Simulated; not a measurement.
Consider GdTe, space group Fm-3m.

The structure is cubic, space group Fm-3m (No. 225). The conventional cell has a = 6.226 Å, b = 6.226 Å, c = 6.226 Å, α = 90.00°, β = 90.00°, γ = 90.00°. Gd has 6 Te at 3.11 Å nearest. Nearest to Te lie 6 Gd at 3.11 Å. Farther neighbours and most contacts between anions are not listed.

```xyz
4
Lattice="0.0000 3.1129 3.1129 6.2259 0.0000 6.2259 6.2259 3.1129 3.1129" Properties=species:S:1:pos:R:3 pbc="T T T"
Gd    0.0000    0.0000    0.0000
Gd    3.1129    0.0000    3.1129
Te    3.1129    3.1129    3.1129
Te    6.2259    3.1129    6.2259
```

Level of theory: LDA with U = 6 eV on Gd f; plane-wave spin-polarised DFT, collinear, default PAW files, self-consistent single point. Settings: cutoff 420 eV, 8×4×8 k-mesh, Fermi-Dirac occupations, smearing width 0.1 eV, initial order antiferro q=(0,1/2,1/2) +-, supercell matrix ([1, 0, 0], [0, 2, 0], [0, 1, 1]), start orbitals atoms, starting moments 7 -7 0 0 μB. Functional: LDA with U = 6 eV on Gd f. The cell is a computed entry of a database, at its computed volume; whether it is the phase that this substance takes at low temperature was not checked, so the results belong to this structure alone. The 4f shell is half filled, so it carries no orbital moment to first order.

In doubt: warnings of the run leave room for a lower electronic state, so energies may not be the lowest and differences between runs may mislead.

Question: Predict the site moment.

By Hund's rule a half-filled 4f shell holds seven parallel spins, so Gd carries about 7 μB. Opposed moments of equal size cancel, so the cell has no net moment. Symmetry leaves 2 kinds of site among the 4 atoms, and equivalent atoms carry values of equal size. Of the site moment by atom, the largest in size is 7.13 μB, on Gd1.

Site moment by atom:

```
atom  site moment (μB)
 Gd1              7.13
 Gd2             -7.13
 Te3              0.01
 Te4             -0.01
```

The run (SCF, LDA+U, spin-polarised, GdTe, 4 atoms, k-mesh 8×4×8, cutoff 420 eV) took 10 s on 2 threads of Arm Neoverse V2, shared host.

[Logs and program files are shortened in this print: banners, set-up blocks, solver, clock and traceback lines can be left out without a mark of their own.]

[Logs are printed without paths, hosts, clocks, repeated set-up lines and the standing remarks that a program may print on its own settings, such as how far it seeks lower states.]

[Hosts, paths, dates, database ids (printed as entryN), source tags and the programs' standing remarks are cut or masked in the printed files.]

[Where a cell is said to come from a database of computed structures, the database is the Materials Project.]
